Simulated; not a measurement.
# FeAs: parallel and opposed starts

Aim: find out whether FeAs carries moments, and which collinear order costs least.

Calculated with an electronic-structure code; PBEsol; plane-wave spin-polarised DFT, collinear, default PAW files, self-consistent single point.

**Measured values to reproduce.**

For FeAs, orthorhombic MnP-type (high-quality samples, literature value), “The interplay between magnetism, structure, and strong electron-phonon coupling in binary FeAs under pressure” (2010, arxiv:1012.1391) quotes earlier work: moment (Fe moment in the incommensurate spin-density-wave state) 0.5 μB [Literature value for a non-collinear incommensurate spin-density wave; moment is …].

In doubt: warnings of the run leave room for a lower electronic state (steps 2, 4, 5), so energies may not be the lowest and differences between runs may mislead; couplings from runs with rigid moments are approximate, which bears on exchange couplings and what follows from them.

## (1) Set-up

The structure is monoclinic, space group P2_1/m (No. 11). Conventional cell: a = 5.579 Å, b = 3.394 Å, c = 6.024 Å, α = 90.00°, β = 90.06°, γ = 90.00°. Nearest to Fe lie 6 As at 2.38 to 2.58 Å. Nearest to Fe lie 6 As at 2.39 to 2.58 Å. As has 6 Fe at 2.39 to 2.58 Å nearest. As has 6 Fe at 2.38 to 2.58 Å nearest. Farther neighbours are not listed.

## (2) Run 1 (ferro ++++)

The density is converged from the given moments; the state reached depends on that start.

All moments start parallel, the simplest order.

Input file input.yaml:

```yaml
crystal:
  lattice:
    - [5.5794161295, 0.0, 0.0]
    - [0.0, 3.39399216, 0.0]
    - [-0.0067501297, 0.0, 6.0236168102]
  atoms:
    - { symbol: Fe, position: [0.4913637, 0.25, 0.81187723], spin: 2.8 }
    - { symbol: Fe, position: [0.5086363, 0.75, 0.18812277], spin: 2.8 }
    - { symbol: Fe, position: [0.99232788, 0.25, 0.6881457], spin: 2.8 }
    - { symbol: Fe, position: [0.00767212, 0.75, 0.3118543], spin: 2.8 }
    - { symbol: As, position: [0.30628708, 0.25, 0.41969232] }
    - { symbol: As, position: [0.69371292, 0.75, 0.58030768] }
    - { symbol: As, position: [0.80631846, 0.25, 0.07975854] }
    - { symbol: As, position: [0.19368154, 0.75, 0.92024146] }
magnetization:
  spin_polarized: true
kpoints:
  mp_grid: { grid: [6, 10, 6] }
hamiltonian:
  xc: pbesol
scf:
  occupations: { method: fermi_dirac, width: 0.15 }
checkpoint:
  write: ground.run
  compress: false
  write_wavefunctions: false
  write_every: 100000
```

Launch:

```bash
$ dft run input.yaml --threads 4 --pin off --max-ram 8192MiB --backend cpu --events-out ev --progress --plain --runs-dir out
```

Numbers of over 12 decimals in the logs are rounded to 6 here.

The log of the run:

```text
band count auto-derived: 83 (N_el = 124.0; filled up to band 62; 82 by the electrons, moments and atoms)
Engine: dft, x86_64-unknown-linux-gnu
Pseudopotentials: kind: paw
Pseudopotential: Fe, paw, valence charge 16, recommended cutoff 420 eV (normal), Fe.paw
Pseudopotential: As, paw, valence charge 15, recommended cutoff 420 eV (normal), As.paw
Functional definition: PBEsol
  exchange = pbesol_x
  correlation = pbesol_c
Crystal: 8 atoms, lattice volume = 114.066 Å³
Basis set: ecut = 420 eV, 2213 PW (Γ)
Bands: 83, of which v1, the nominal top of the filled ones, is band 62 counted from 1 (61 counted from 0)
Symmetry: 4 space group operations
Space group: P21/m (ITA 11), of the structure as read, at distance tolerance 4.8e-5 Å
Magnetic group: BNS 11.50 (UNI 57), of the structure as read, at distance tolerance 4.8e-5 Å
k-points: 120 of 360
Non-local potential: Fe, projectors of the file, l = 0: 3, l = 1: 2, l = 2: 3, l = 3: 1
Non-local potential: As, projectors of the file, l = 0: 2, l = 1: 2, l = 2: 3, l = 3: 1
PAW form: soft (Blöchl's): semilocal exchange-correlation on the pseudo side does not see the compensation charge
PAW frozen core: Fe, regenerated for the run's functional, and the local potential with it (the file was generated under x = pbe(κ = 0.804, μ = 0.219515), c = pbe(β = 0.066725))
PAW frozen core: As, regenerated for the run's functional, and the local potential with it (the file was generated under x = pbe(κ = 0.804, μ = 0.219515), c = pbe(β = 0.066725))
PAW one-centre angular grid: Fe, 590 points (default); XC on 64 Gauss nodes
PAW one-centre angular grid: As, 590 points (default); XC on 64 Gauss nodes
Initial density: superposition of atomic densities (chi_scale 0.1, normalization cell)
Starting moments: Σ|m| = 11.2 μB on 4 of 8 sites
Initial wavefunctions: pseudopotential atomic-orbital guess
Functional: x = pbesol(κ = 0.804, μ = 0.123457), c = pbesol(β = 0.046)
iter 1 solved again at ethr=1.87e-3 eV; its pass at ethr=3.10e-3 eV (dr2=2.32e0 eV) is discarded
SCF iter   1: F=—  HF=-37046.618509 eV  |F-HF|=—  |Δ(HF+E_count)|=         —  Δρ=7.82e-2 (↑7.82e-2 ↓3.87e-2)  dr2=2.34e0  dr2_m=3.07e0  M=6.916 μB ∫|m|=7.927 μB  β_m=0.30  ethr=1.87e-3  ⟨swp⟩=1.3  Hψ=87205  notcnv=0
Mixer restart at iter 1: flushing history
preconditioner: auto → Kerker (q_TF=auto, 2.767 Å⁻¹)  [metal: Δε(μ)=0.001 eV  Ē_g=9.009 eV  σ=0.150 eV  W_gap=0.00  n_scr=38 (ndim 8)  ℏωp=25.1 eV  f_vac=0.000  D(μ)=8.56/eV (n_scr^D=90)]
spin=Collinear: Kerker preconditioning applied to the charge; magnetization (m = ρ↑ − ρ↓) channel mixes plain (no charge-response kernel on spin).
SCF iter   2: F=—  HF=-37046.247687 eV  |F-HF|=—  |Δ(HF+E_count)|=   3.71e-1  Δρ=4.49e-2 (↑4.49e-2 ↓4.41e-2)  dr2=9.14e-1  dr2_m=1.88e0  M=6.565 μB ∫|m|=7.668 μB  β_m=0.57  ethr=1.87e-3  ⟨swp⟩=2.0  Hψ=25188  notcnv=0
SCF iter   3: F=—  HF=-37048.864961 eV  |F-HF|=—  |Δ(HF+E_count)|=    2.62e0  Δρ=4.10e-2 (↑3.48e-2 ↓4.10e-2)  dr2=8.73e-1  dr2_m=1.40e0  M=5.373 μB ∫|m|=6.530 μB  β_m=0.54  ethr=7.37e-4  ⟨swp⟩=2.1  Hψ=30637  notcnv=0  defer=1006
SCF iter   4: F=—  HF=-37049.539337 eV  |F-HF|=—  |Δ(HF+E_count)|=   6.74e-1  Δρ=2.15e-2 (↑1.63e-2 ↓2.15e-2)  dr2=3.70e-1  dr2_m=3.42e-1  M=4.311 μB ∫|m|=5.358 μB  β_m=0.89  ethr=7.04e-4  ⟨swp⟩=2.1  Hψ=28776  notcnv=0  defer=1081
SCF iter   5: F=—  HF=-37049.351454 eV  |F-HF|=—  |Δ(HF+E_count)|=   1.88e-1  Δρ=1.32e-2 (↑8.72e-3 ↓1.32e-2)  dr2=4.59e-1  dr2_m=7.38e-3  M=3.633 μB ∫|m|=4.432 μB  β_m=0.95  ethr=2.98e-4  ⟨swp⟩=2.1  Hψ=32806  notcnv=0  defer=1110
SCF iter   6: F=—  HF=-37049.434669 eV  |F-HF|=—  |Δ(HF+E_count)|=   8.32e-2  Δρ=4.52e-3 (↑4.51e-3 ↓4.52e-3)  dr2=7.86e-2  dr2_m=1.28e-4  M=3.822 μB ∫|m|=4.663 μB  β_m=0.85  ethr=2.98e-4  ⟨swp⟩=2.0  Hψ=26918  notcnv=0  defer=1110
SCF iter   7: F=—  HF=-37049.432327 eV  |F-HF|=—  |Δ(HF+E_count)|=         —  Δρ=7.76e-4 (↑7.76e-4 ↓6.43e-4)  dr2=2.20e-3  dr2_m=3.64e-5  M=3.901 μB ∫|m|=4.762 μB  β_m=0.85  ethr=6.34e-5  ⟨swp⟩=2.3  Hψ=28467  notcnv=0  defer=1110
Mixer restart at iter 7: flushing history
SCF iter   8: F=—  HF=-37049.433533 eV  |F-HF|=—  |Δ(HF+E_count)|=   1.21e-3  Δρ=1.23e-3 (↑1.23e-3 ↓4.38e-4)  dr2=1.23e-3  dr2_m=3.18e-4  M=3.927 μB ∫|m|=4.791 μB  β_m=0.63  ethr=1.78e-6  ⟨swp⟩=2.0  Hψ=36917  notcnv=0  defer=1106
SCF iter   9: F=—  HF=-37049.432987 eV  |F-HF|=—  |Δ(HF+E_count)|=   5.46e-4  Δρ=2.81e-4 (↑2.57e-4 ↓2.81e-4)  dr2=1.51e-4  dr2_m=4.12e-5  M=3.920 μB ∫|m|=4.783 μB  β_m=0.83  ethr=9.91e-7  ⟨swp⟩=2.0  Hψ=34047  notcnv=0  defer=1106
SCF iter  10: F=—  HF=-37049.433006 eV  |F-HF|=—  |Δ(HF+E_count)|=   1.81e-5  Δρ=3.23e-4 (↑3.23e-4 ↓2.68e-4)  dr2=3.02e-4  dr2_m=3.63e-6  M=3.927 μB ∫|m|=4.792 μB  β_m=0.65  ethr=1.22e-7  ⟨swp⟩=2.0  Hψ=34526  notcnv=0  defer=1106
SCF iter  11: F=—  HF=-37049.432969 eV  |F-HF|=—  |Δ(HF+E_count)|=   3.65e-5  Δρ=1.36e-4 (↑1.36e-4 ↓7.26e-5)  dr2=4.03e-5  dr2_m=2.50e-6  M=3.929 μB ∫|m|=4.794 μB  β_m=0.71  ethr=1.22e-7  ⟨swp⟩=2.0  Hψ=34169  notcnv=0  defer=1106
SCF iter  12: F=—  HF=-37049.432984 eV  |F-HF|=—  |Δ(HF+E_count)|=   1.53e-5  Δρ=3.94e-5 (↑3.94e-5 ↓3.68e-5)  dr2=6.84e-6  dr2_m=3.26e-7  M=3.927 μB ∫|m|=4.792 μB  β_m=0.83  ethr=3.25e-8  ⟨swp⟩=2.0  Hψ=23558  notcnv=0  defer=1106
SCF iter  13: F=—  HF=-37049.432985 eV  |F-HF|=—  |Δ(HF+E_count)|=   3.58e-7  Δρ=1.71e-5 (↑1.71e-5 ↓8.27e-6)  dr2=6.79e-7  dr2_m=8.20e-8  M=3.927 μB ∫|m|=4.792 μB  β_m=0.78  ethr=5.52e-9  ⟨swp⟩=3.0  Hψ=33680  notcnv=0  defer=1106
SCF iter  14: F=—  HF=-37049.432984 eV  |F-HF|=—  |Δ(HF+E_count)|=   2.32e-7  Δρ=8.98e-6 (↑8.26e-6 ↓8.98e-6)  dr2=2.19e-7  dr2_m=1.19e-9  M=3.927 μB ∫|m|=4.792 μB  β_m=0.89  ethr=5.47e-10  ⟨swp⟩=2.0  Hψ=31211  notcnv=0  defer=1106
SCF iter  15: F=—  HF=-37049.432984 eV  |F-HF|=—  |Δ(HF+E_count)|=   2.45e-8  Δρ=2.15e-6 (↑1.62e-6 ↓2.15e-6)  dr2=4.71e-9  dr2_m=2.58e-9  M=3.927 μB ∫|m|=4.792 μB  β_m=0.91  ethr=1.76e-10  ⟨swp⟩=2.0  Hψ=23867  notcnv=0  defer=1106
SCF iter  16: F=-37049.432984 eV  HF=-37049.432984 eV  |F-HF|=2.60e-8  |Δ(HF+E_count)|=   1.06e-9  Δρ=2.99e-6 (↑9.87e-7 ↓2.99e-6)  dr2=2.76e-8  dr2_m=1.19e-9  M=3.927 μB ∫|m|=4.792 μB  ethr=3.80e-12  ⟨swp⟩=1.0  Hψ=54049  notcnv=0
SCF 1 converged in 16 iterations: F = -37049.432984 eV  dr2 = 2.76e-8
  greatest PAW one-centre occupation: 1.002 electrons in one spin orbital (limit 2), on the Fe atom at site 1 (counted from 0), in its partial waves of l = 1
WARN: an SCF from antiferromagnetic starting moments (-2.80, 2.80, -2.80, 2.80, 0.00, 0.00, 0.00, 0.00 Bohr magnetons, atom by atom) was not made, by what the run has read of turns of its moments that order reads lower: the deck asks for what bars it, or types moments that do (magnetization.spin_polarized, in the input reference, names some of the keys), or the run goes by scf.lower_state_search: light, the default, which as a rule tries one only behind a close that has lost an order of both signs, or on which an open d or half-filled 4f shell of a PAW file has lost a moment that was set nearer to Hund's than to what is left; [rest of the remark cut]
SCF converged after 16 iterations
Magnetization: 3.9269 μB (63.9635 up, 60.0365 down)
Absolute magnetization: 4.7907 μB (∫|ρ↑−ρ↓|, with the PAW one-centre terms)
Spin contamination: 0.0991 ħ² per cell (⟨S²⟩ above its minimum at these occupations)
Per-site moments (μB) at R_I (Å): [(1.061018, 0.983566), (1.061018, 0.983566), (1.055067, 0.983942), (1.055067, 0.983942), (-0.049047, 0.983942), (-0.049047, 0.983942), (-0.049070, 0.983566), (-0.049070, 0.983566)]
Free energy (F): -37049.432984 eV
Harris-Foulkes:  -37049.432984 eV  (|F-HF|=2.60e-8)
Internal energy: -37048.816110 eV  (E = F + TS)
E sigma→0 (E₀):  -37049.124547 eV
Entropy (-TS):   -0.616875 eV (-77.109 meV/atom)
Fermi energy:    15.791614 eV
--- Per-component energies (eV) ---
  E_band       = -1649.044360
  E_kinetic    = 1826.253018
  E_local      = -14711.450327  (includes V_loc(G=0)·N_el)
  E_nonlocal   = -1788.030550
  E_hartree    = 7113.071477
  E_xc         = -784.623904
  E_vxc        = -924.987751  (∫ρ·V_xc dr)
  E_paw        = -12518.168938  (= ΣΔE_a)
  E_vpaw       = -276.978104  (= ΣTr[D̂ρ^β])
  E_aug_tail   = 0.003364  (compensation charges beyond the density's cutoff)
  E_ewald      = -16190.452771
  E_core_change = 4.582521  (= ΣΔE_core)
  E_smearing   = -0.616875  (= −TS)
  E_closure    = 0.000000  (closes the sum)
  Σ components = -37049.432984   (vs F -37049.432984, Δ=0.00e0)
```

Run time: 48 s. Hardware: 4 threads of Intel Xeon Platinum 8375C at 2.90GHz (Ice Lake), shared host; peak memory 1.9 GiB; 3.1 min of CPU time.

Site moment by atom:

| atom | site moment (μB) |
| --- | --- |
| Fe1 | 1.06 |
| Fe2 | 1.06 |
| Fe3 | 1.06 |
| Fe4 | 1.06 |
| As5 | -0.05 |
| As6 | -0.05 |
| As7 | -0.05 |
| As8 | -0.05 |

The run ends ferromagnetic, with moments up to 1.06 μB.

## (3) Start 2: antiferro +−+−

Opposed moments come next; the k mesh has the same density, so that energies compare.

input.yaml, the sections that differ from step 2:

```yaml
crystal:
  lattice:
    - [5.5794161295, 0.0, 0.0]
    - [0.0, 3.39399216, 0.0]
    - [-0.0067501297, 0.0, 6.0236168102]
  atoms:
    - { symbol: Fe, position: [0.4913637, 0.25, 0.81187723], spin: 2.8 }
    - { symbol: Fe, position: [0.5086363, 0.75, 0.18812277], spin: -2.8 }
    - { symbol: Fe, position: [0.99232788, 0.25, 0.6881457], spin: 2.8 }
    - { symbol: Fe, position: [0.00767212, 0.75, 0.3118543], spin: -2.8 }
    - { symbol: As, position: [0.30628708, 0.25, 0.41969232] }
    - { symbol: As, position: [0.69371292, 0.75, 0.58030768] }
    - { symbol: As, position: [0.80631846, 0.25, 0.07975854] }
    - { symbol: As, position: [0.19368154, 0.75, 0.92024146] }
# magnetization, kpoints, hamiltonian, scf, checkpoint: as in step 2
```

The log of the run:

```text
[...]
Crystal: 8 atoms, lattice volume = 114.066 Å³
Basis set: ecut = 420 eV, 2213 PW (Γ)
Bands: 83, of which v1, the nominal top of the filled ones, is band 62 counted from 1 (61 counted from 0)
Symmetry: 2 space group operations
[...]
k-points: 120 of 360 (time reversal used)
[...]
Starting moments: Σ|m| = 11.2 μB on 4 of 8 sites
Starting magnetic order: antiferromagnet; an inversion exchanges its spin sublattices: spin-degenerate at every k-point
[...]
SCF iter  15: F=-37049.474619 eV  HF=-37049.474619 eV  |F-HF|=3.98e-8  |Δ(HF+E_count)|=   2.43e-9  Δρ=3.06e-6 (↑2.30e-6 ↓3.06e-6)  dr2=4.14e-8  dr2_m=8.90e-10  M=-0.000 μB ∫|m|=5.446 μB  ethr=1.20e-11  ⟨swp⟩=1.0  Hψ=47096  notcnv=0
SCF 1 converged in 15 iterations: F = -37049.474619 eV  dr2 = 4.14e-8
[...]
SCF converged after 15 iterations
Magnetization: -0.0000 μB (62.0000 up, 62.0000 down)
Absolute magnetization: 5.4522 μB (∫|ρ↑−ρ↓|, with the PAW one-centre terms)
[...]
Per-site moments (μB) at R_I (Å): [(1.230564, 0.983566), (-1.230569, 0.983566), (1.228660, 0.983942), (-1.228657, 0.983942), (0.0044197, 0.983942), (-0.00441968, 0.983942), (0.00457128, 0.983566), (-0.00457117, 0.983566)]
Free energy (F): -37049.474619 eV
[...]
Internal energy: -37048.939957 eV  (E = F + TS)
E sigma→0 (E₀):  -37049.207288 eV
Entropy (-TS):   -0.534661 eV (-66.833 meV/atom)
Fermi energy:    15.762941 eV
[...]
```

Run time: 69 s. Hardware: 4 threads; peak memory 1.9 GiB; 4.5 min of CPU time.

Site moment by atom:

```csv
atom,site moment (μB)
Fe1,1.23
Fe2,-1.23
Fe3,1.23
Fe4,-1.23
As5,0.00
As6,0.00
As7,0.00
As8,0.00
```

The run ends antiferromagnetic, with moments up to 1.23 μB, 5.20 meV an atom below the first run in free energy.

## (4) Order 3, typed as antiferro ++−−

A self-consistent run from these starting moments shows which magnetic state they lead to.

Edit input.yaml of step 3 so:

```diff
@@ -7,4 +7,4 @@
     - { symbol: Fe, position: [0.4913637, 0.25, 0.81187723], spin: 2.8 }
-    - { symbol: Fe, position: [0.5086363, 0.75, 0.18812277], spin: -2.8 }
-    - { symbol: Fe, position: [0.99232788, 0.25, 0.6881457], spin: 2.8 }
+    - { symbol: Fe, position: [0.5086363, 0.75, 0.18812277], spin: 2.8 }
+    - { symbol: Fe, position: [0.99232788, 0.25, 0.6881457], spin: -2.8 }
     - { symbol: Fe, position: [0.00767212, 0.75, 0.3118543], spin: -2.8 }
```

The log of the run:

```text
[...]
Crystal: 8 atoms, lattice volume = 114.066 Å³
Basis set: ecut = 420 eV, 2213 PW (Γ)
Bands: 83, of which v1, the nominal top of the filled ones, is band 62 counted from 1 (61 counted from 0)
Symmetry: 4 space group operations
[...]
k-points: 120 of 360
[...]
Starting moments: Σ|m| = 11.2 μB on 4 of 8 sites
[...]
Per-site moments (μB) at R_I (Å): [(1.151917, 0.983566), (1.151917, 0.983566), (-1.146641, 0.983942), (-1.146641, 0.983942), (0.00182381, 0.983942), (0.00182381, 0.983942), (-0.00193353, 0.983566), (-0.00193353, 0.983566)]
Free energy (F): -37049.453787 eV
[...]
Internal energy: -37048.917966 eV  (E = F + TS)
E sigma→0 (E₀):  -37049.185877 eV
Entropy (-TS):   -0.535821 eV (-66.978 meV/atom)
Fermi energy:    15.780374 eV
[...]
[key lines of the parts left out:]
SCF converged after 14 iterations
Magnetization: 0.0104 μB (62.0052 up, 61.9948 down)
```

The job ended after 47 s (4 threads; peak memory 1.8 GiB).

Site moment by atom:

```csv
atom,site moment (μB)
Fe1,1.15
Fe2,1.15
Fe3,-1.15
Fe4,-1.15
As5,0.00
As6,0.00
As7,0.00
As8,0.00
```

The run ends antiferromagnetic, with moments up to 1.15 μB, 2.60 meV an atom below the first run in free energy.

## (5) Start 4: antiferro q=(0,1/2,0) +−+−−+−+

Wavevectors q are in fractions of the reciprocal vectors of the first cell as typed.

The cell is doubled to 16 atoms to hold this order.

Input file input.yaml:

```yaml
crystal:
  lattice:
    - [5.5794161295, 0.0, 0.0]
    - [0.0, 6.78798432, 0.0]
    - [-0.0067501297, 0.0, 6.0236168102]
  atoms:
    - { symbol: Fe, position: [0.4913637, 0.125, 0.81187723], spin: 2.8 }
    - { symbol: Fe, position: [0.4913637, 0.625, 0.81187723], spin: -2.8 }
    - { symbol: Fe, position: [0.5086363, 0.375, 0.18812277], spin: 2.8 }
    - { symbol: Fe, position: [0.5086363, 0.875, 0.18812277], spin: -2.8 }
    - { symbol: Fe, position: [0.99232788, 0.125, 0.6881457], spin: -2.8 }
    - { symbol: Fe, position: [0.99232788, 0.625, 0.6881457], spin: 2.8 }
    - { symbol: Fe, position: [0.00767212, 0.375, 0.3118543], spin: -2.8 }
    - { symbol: Fe, position: [0.00767212, 0.875, 0.3118543], spin: 2.8 }
    - { symbol: As, position: [0.30628708, 0.125, 0.41969232] }
    - { symbol: As, position: [0.30628708, 0.625, 0.41969232] }
    - { symbol: As, position: [0.69371292, 0.375, 0.58030768] }
    - { symbol: As, position: [0.69371292, 0.875, 0.58030768] }
    - { symbol: As, position: [0.80631846, 0.125, 0.07975854] }
    - { symbol: As, position: [0.80631846, 0.625, 0.07975854] }
    - { symbol: As, position: [0.19368154, 0.375, 0.92024146] }
    - { symbol: As, position: [0.19368154, 0.875, 0.92024146] }
magnetization:
  spin_polarized: true
kpoints:
  mp_grid: { grid: [6, 5, 6] }
hamiltonian:
  xc: pbesol
scf:
  occupations: { method: fermi_dirac, width: 0.15 }
checkpoint:
  write: ground.run
  compress: false
  write_wavefunctions: false
  write_every: 100000
```

The log of the run:

```text
[...]
Crystal: 16 atoms, lattice volume = 228.132 Å³
Basis set: ecut = 420 eV, 4449 PW (Γ)
Bands: 165, of which v1, the nominal top of the filled ones, is band 124 counted from 1 (123 counted from 0)
Symmetry: 2 space group operations
[...]
k-points: 92 of 180
[...]
Starting moments: Σ|m| = 22.4 μB on 8 of 16 sites
[...]
Free energy (F): -74098.646647 eV
[...]
Internal energy: -74097.334128 eV  (E = F + TS)
E sigma→0 (E₀):  -74097.990388 eV
Entropy (-TS):   -1.312518 eV (-82.032 meV/atom)
Fermi energy:    15.673369 eV
[...]
[key lines of the parts left out:]
SCF converged after 19 iterations
Magnetization: 0.0000 μB (124.0000 up, 124.0000 down)
```

Elapsed: 4.8 min, on 4 threads; peak memory 6.7 GiB.

The run ends antiferromagnetic, with moments up to 1.05 μB, 13.7 meV an atom above the first run in free energy.

## (6) Energies of the orders

Lowest of the starts tried; no proof of the ground state. Ranking, by row:

| typed order | final state | order kept | energy over the lowest (meV an atom) | energy (meV a magnetic atom) | largest moment (μB) | net moment (μB a cell) | atoms |
| --- | --- | --- | --- | --- | --- | --- | --- |
| antiferro +-+- | antiferromagnetic | yes | 0 | 0 | 1.231 | 0 | 8 |
| antiferro ++-- | antiferromagnetic | yes | 2.604 | 5.208 | 1.152 | 0.01 | 8 |
| ferro ++++ | ferromagnetic | yes | 5.204 | 10.41 | 1.061 | 3.927 | 8 |
| antiferro q=(0,1/2,0) +-+--+-+ | antiferromagnetic | yes | 18.91 | 37.82 | 1.054 | 0 | 16 |

## (7) Against a Heisenberg model

Couplings from a run on the lowest state (rigid moments), the nearest shells, then any above a tenth of the largest J:

```
 pair  distance (Å)  mean J (meV)  range within the shell (meV)
Fe–Fe          2.83          2.91                         0.030
Fe–Fe          2.88         0.302                             0
Fe–Fe          2.89         0.180                             0
Fe–Fe          3.39          8.20                         0.034
Fe–Fe          4.12         -4.72                        0.0100
Fe–Fe          4.38        -0.928                         0.037
Fe–Fe          4.45        -0.405                         0.044
Fe–Fe          4.50        -0.442                         0.026
```

With E = −Σ J e·e over ordered pairs, summed pair by pair out to 8.79 Å, the orders cost (meV a magnetic atom):

| typed order | self-consistent | from the couplings |
| --- | --- | --- |
| antiferro +-+- | 0.0 | 0.0 |
| antiferro ++-- | 5.2 | 4.9 |
| ferro ++++ | 10.4 | 17.5 |
| antiferro q=(0,1/2,0) +-+--+-+ | 37.8 | 38.5 |

## (8) What came out

```
lowest state found                : antiferromagnetic (typed antiferro +−+−)
largest site moment in that state : 1.23 μB
net moment a cell in that state   : 0 μB
next state                        : antiferromagnetic, 5.21 meV a magnetic atom higher
```

In words: Of the runs that finished, the antiferromagnetic state from the start «antiferro +−+−» lies lowest, with moments up to 1.23 μB, 5.2 meV a magnetic atom below the next, another antiferromagnetic state. A coupling run on the lowest state with moments reads a negative rotation (-50 meV a cell at q = (-0.50, 0.00, -0.50) of its cell, a point of a coarse mesh), so another order, collinear or not, may lie lower; for orders in the ranking the self-consistent energies outweigh this reading. The couplings rank the orders as the self-consistent runs do; the largest miss is 7.13 meV, on an order at 10.4 meV.

Caveats: Only free energies at a smearing of 0.15 eV are compared; with states at the Fermi level the differences shift at zero width. Only 4 distinct collinear end states were compared; further patterns, canted and longer-period orders are not in the ranking. Computed site moments are spin alone, inside a sphere; measured ones hold the orbital part as well. The cell is a computed entry of a database, at its computed volume; whether it is the phase that this substance takes at low temperature was not checked, so the results belong to this structure alone.

Comparison with the measured values:

| quantity | measured | PBEsol |
| --- | --- | --- |
| moment (Fe) (μB) | 0.5 | 1.23 (+146.1 %) |

Measured values from arxiv:1012.1391 (2010).

How well it matches: The moment is off by +146.1 %. No cell relaxation is part of this session.

[Logs and program files are shortened in this print: banners, set-up blocks, solver, clock and traceback lines can be left out without a mark of their own.]

[Logs are printed without paths, hosts, clocks, repeated set-up lines and the standing remarks that a program may print on its own settings, such as how far it seeks lower states.]

[Hosts, paths, dates, database ids (printed as entryN), source tags and the programs' standing remarks are cut or masked in the printed files.]

[Where a cell is said to come from a database of computed structures, the database is the Materials Project.]
